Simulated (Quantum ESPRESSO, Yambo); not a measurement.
A series of runs on MoS2 (P6_3/mmc).

The database entry behind the starting cell differs from later determinations by our own check (about 0.3 % long), so it need not match the best structure at ambient conditions.

```cif
data_structure
_symmetry_space_group_name_H-M 'P 1'
_symmetry_Int_Tables_number 1
_cell_length_a 3.1690
_cell_length_b 3.1690
_cell_length_c 12.3240
_cell_angle_alpha 90.000
_cell_angle_beta 90.000
_cell_angle_gamma 120.000
_cell_volume 107.18
loop_
_atom_site_label
_atom_site_type_symbol
_atom_site_fract_x
_atom_site_fract_y
_atom_site_fract_z
_atom_site_occupancy
Mo1 Mo 0.33333 0.66667 0.25000 1
Mo2 Mo 0.66667 0.33333 0.75000 1
S3 S 0.33333 0.66667 0.62300 1
S4 S 0.66667 0.33333 0.12300 1
S5 S 0.33333 0.66667 0.87700 1
S6 S 0.66667 0.33333 0.37700 1
```

The cell and positions come from the Crystallography Open Database and are kept as given unless a step says otherwise.

G0W0 on PBE (6×6×2 mesh, Godby-Needs plasmon pole) with the bands raised and the other setting held. Program: Yambo 5.3.0.

```csv
run,1000 / bands,G0W0 gap (eV)
"345 bands, screening to 95.2 eV",2.899,1.252
"254 bands, screening to 95.2 eV",3.937,1.249
"174 bands, screening to 95.2 eV",5.747,1.240
"106 bands, screening to 95.2 eV",9.434,1.239
"44 bands, screening to 95.2 eV",22.73,1.274
```

Fit the values against 1000 / bands by a straight line and predict the withheld run, 65 bands, screening to 95.2 eV (1000 / bands = 15.38). How good is the prediction?

Least squares: the means are x = 8.949 and y = 1.251 eV; Σ(x − x̄)(y − ȳ) = 0.3549 and Σ(x − x̄)² = 262.1, so the slope is 0.001354.

G0W0: 1.239 +0.00135 x eV, with an r.m.s. residual of 0.008 eV. It predicts 1.260 eV; the run gave 1.234 eV, a miss of −0.026 eV, 65 % of the range of the series. The form is too simple for this series: the cheapest rung is not yet where the law holds.

With all rows in place the slope between neighbours lies between -0.004716 and +0.005446, so the series is no line and its intercept is not to be trusted.

Bands and cutoff are coupled, so one setting never gives the basis limit.

Limits: not at the basis limit; no spin-orbit coupling; coarse k mesh.

Wall times in the study that this comes from, which may hold more runs than are used here (PBE, MoS2, 6 atoms, k-mesh 6×6×2, cutoff 72 Ry), on shared hosts:

| program | run | bands | hardware | wall time |
| --- | --- | --- | --- | --- |
| Quantum ESPRESSO's pw.x | SCF | – | 8 MPI ranks of Arm Neoverse V2 | 14 s |
| Quantum ESPRESSO's pw.x | states at fixed density | 345 | 8 MPI ranks of Arm Neoverse V2 | 94 s |

Each time is that of one step. Some steps read the files of earlier runs, which need not all be listed here.

[Paths, hosts, dates, memory and timing lines, banners, echoed tables and standing remarks are left out of the program output.]

[Logs are printed without paths, hosts, clocks, repeated set-up lines and the standing remarks that a program may print on its own settings, such as how far it seeks lower states.]

[Runs of the session that timed out or met a known fault of the program may be left out.]

[Hosts, paths, dates, database ids (printed as entryN), source tags and the programs' standing remarks are cut or masked in the printed files.]

[This study's Quantum ESPRESSO runs used version 7.5.]
